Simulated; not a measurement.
**Predicting a coupling of MnO2 from a short series in isotropic strain**

How does one exchange coupling of MnO2 follow strain? One row of the series is withheld as a test of the fit.

Main program and level: unnamed code; PBEsol with U = 4 eV on Mn d; plane-wave spin-polarised DFT, collinear, PAW, exchange couplings from one run's states; PAW set soft_1.

### 1. The starting structure

The structure is trigonal, space group P-3m1 (No. 164). Conventional cell: a = 2.857 Å, b = 2.857 Å, c = 4.601 Å, α = 90.00°, β = 90.00°, γ = 120.00°. Nearest to Mn lie 6 O at 1.90 Å. Nearest to O lie 3 Mn at 1.90 Å. Farther neighbours and most contacts between anions are not listed.

### 2. The reference run

File input.yaml:

```yaml
crystal:
  lattice:
    - [2.8565781804, 0.0, 0.0]
    - [-1.4282890902, 2.4738692722, 0.0]
    - [0.0, 0.0, 4.6013740589]
  atoms:
    - { symbol: Mn, position: [0.0, 0.0, 0.5], spin: 2.8 }
    - { symbol: O, position: [0.66666667, 0.33333333, 0.29370743] }
    - { symbol: O, position: [0.33333333, 0.66666667, 0.70629257] }
magnetization:
  spin_polarized: true
kpoints:
  mp_grid: { grid: [12, 12, 6] }
  band_path:
    path:
      - [0.0, 0.0, 0.0]
      - [0.5, 0.0, 0.0]
      - [0.3333333333, 0.3333333333, 0.0]
      - [0.0, 0.0, 0.0]
      - [0.0, 0.0, 0.5]
      - [0.5, 0.0, 0.5]
      - [0.3333333333, 0.3333333333, 0.5]
    npoints: 11
hamiltonian:
  xc: pbesol
  hubbard:
    sites: [{ species: Mn, l: d, u_eff: 4.0, starting_ns: occupation_matrices }]
  pseudopotentials: { kind: paw, paw: { folder: soft_1 }, xc_functional: pbe }
scf:
  occupations: { method: fermi_dirac, width: 0.05 }
  lower_state_search: "off"
output:
  write_bands: true
  eigenstates:
    nscf_kmesh: { grid: [12, 12, 6] }
    top_band: c28
    exchange_couplings: { magnetic: [{ species: Mn }] }
checkpoint:
  read: ground.run
```

The run is started by

```bash
dft run input.yaml --threads 4 --pin off --max-ram 8192MiB --backend cpu --events-out ev --progress --plain --runs-dir out
```

Numbers of over 12 decimals in the logs are rounded to 6 here.

The log of the run:

```text
[...]
k-point 0 ↑: bands = [... 10 lower, 3.4677, 6.4070, 6.5739, 6.5739, 6.8679, 10.4645, 10.4645, 14.8130, ... 1 higher]
  k-point 1 ↑: bands = [... 10 lower, 3.4661, 6.1723, 6.5625, 6.5625, 6.8935, 10.4776, 10.4776, 15.1635, ... 1 higher]
  k-point 2 ↑: bands = [... 10 lower, 3.4630, 5.7320, 6.5407, 6.5407, 6.9104, 10.5042, 10.5042, 16.0345, ... 1 higher]
  k-point 99 ↓: bands = [... 10 lower, 5.2337, 5.2337, 10.4931, 10.9593, 10.9593, 12.0200, 12.0200, 20.5016, ... 1 higher]
Occupation matrices written to <dir>
[key lines of the parts left out:]
SCF converged after 13 iterations
Magnetization: 3.0000 μB (15.0000 up, 12.0000 down)
Free energy (F): -4987.738141 eV
Fermi energy:    8.157855 eV
```

The job ended after 1.8 min (4 threads of Arm Neoverse V2, shared host; peak memory 1 GiB).

The state is ferromagnetic, the couplings are taken by the formula for constrained moments, and E = −Σ J_ij e_i·e_j over ordered pairs of unit vectors. The series follows the Mn–Mn pairs at 2.86 Å that are the strongest in this run. The other runs scale the cell and the atoms with it by 1 + ε, without relaxing, and converge the same order anew.

### 3. The series

| strain ε (%) | J (meV) | mean-field temperature (K) | largest moment (μB) | cheapest rotation on the mesh | gap |
| --- | --- | --- | --- | --- | --- |
| -4 | 3.864 | 143 | 2.55 | not negative | open |
| -2 | 5.569 | 231 | 2.65 | not negative | open |
| -1 | ? | ? | ? | ? | ? |
| 0 | 7.11 | 311 | 2.76 | not negative | open |
| +1 | 7.893 | 350 | 2.82 | not negative | open |
| +2 | 8.713 | 392 | 2.89 | not negative | open |
| +4 | 10.47 | 480 | 3.02 | not negative | open |

The cheapest rotation is the lowest energy of a small turn of the moments; a negative one marks a state that is not the lowest by its couplings. Wanted: J at strain ε = -1 %.

### 4. The fit

J is a net of several terms, and no law is assured; as a first guess try a power of the distance, |J| ∝ d^(−n), a straight line of ln|J| against ln(1 + ε): ln|J| = a + b ln(1 + ε), with n = −b.

| x = ln(1 + ε) | y = ln\|J\| | x − x̄ | y − ȳ | fit |
| --- | --- | --- | --- | --- |
| -0.04082 | 1.352 | -0.0421 | -0.583 | 1.417 |
| -0.02020 | 1.717 | -0.0215 | -0.218 | 1.671 |
| 0 | 1.962 | -0.00132 | 0.0265 | 1.919 |
| 0.009950 | 2.066 | 0.00863 | 0.131 | 2.041 |
| 0.01980 | 2.165 | 0.0185 | 0.230 | 2.162 |
| 0.03922 | 2.349 | 0.0379 | 0.414 | 2.400 |

With x̄ = 0.001325 and ȳ = 1.935, least squares gives b = Σ(x − x̄)(y − ȳ)/Σ(x − x̄)² = 12.28 and a = ȳ − b x̄ = 1.919. At x = -0.01005 the line gives y = 1.795, so J = 6.02 meV.

### 5. Results

| Quantity | Value |
| --- | --- |
| J predicted by the fit | 6.02 meV |
| J of the withheld run | 6.34 meV |
| mean-field temperature of the withheld run | 271 K |
| largest moment of the withheld run | 2.70 μB |
| its cheapest rotation and gap | not negative, open |

The fit predicts 6.02 meV, and the withheld run gave 6.34 meV: a miss of 5.1 %. The line holds the rows used within 7 % of J. No exponent is read from so poor a fit.

To bear in mind: Computed site moments are counted inside spheres whose size follows the cell. Atoms were strained with the cell and not relaxed. Temperatures are mean-field values for classical spins, which lie above the model's own transition. Against total energies, these couplings put the other orders at 1.1 meV («antiferro q=(0,0,1/2) +−», self-consistent 1.1), 58 meV («antiferro q=(0,1/2,1/2) +−», self-consistent 58) and 59 meV («antiferro q=(0,1/2,0) +−», self-consistent 58) a magnetic atom above «ferro +» (free energies at a smearing of 0.05 eV; pairs out to 11.4 Å, the last 1 Å of which moves the sums by up to 0.0085 meV; q in fractions of the reciprocal vectors of the smallest cell). The cell is a computed entry of a database, at its computed volume; whether it is the phase that this substance takes at low temperature was not checked, so the results belong to this structure alone. Left out of this account: 1 Monte Carlo run that failed a check (kept pairs that miss the full mean field or do not join the spins in all directions, a cold end out of equilibrium, or a doubtful anisotropy). The program's own search for lower states was off in the run that this rests on.

[Logs and program files are shortened in this print: banners, set-up blocks, solver, clock and traceback lines can be left out without a mark of their own.]

[Logs are printed without paths, hosts, clocks, repeated set-up lines and the standing remarks that a program may print on its own settings, such as how far it seeks lower states.]

[Hosts, paths, dates, database ids (printed as entryN), source tags and the programs' standing remarks are cut or masked in the printed files.]

[Where a cell is said to come from a database of computed structures, the database is the Materials Project.]
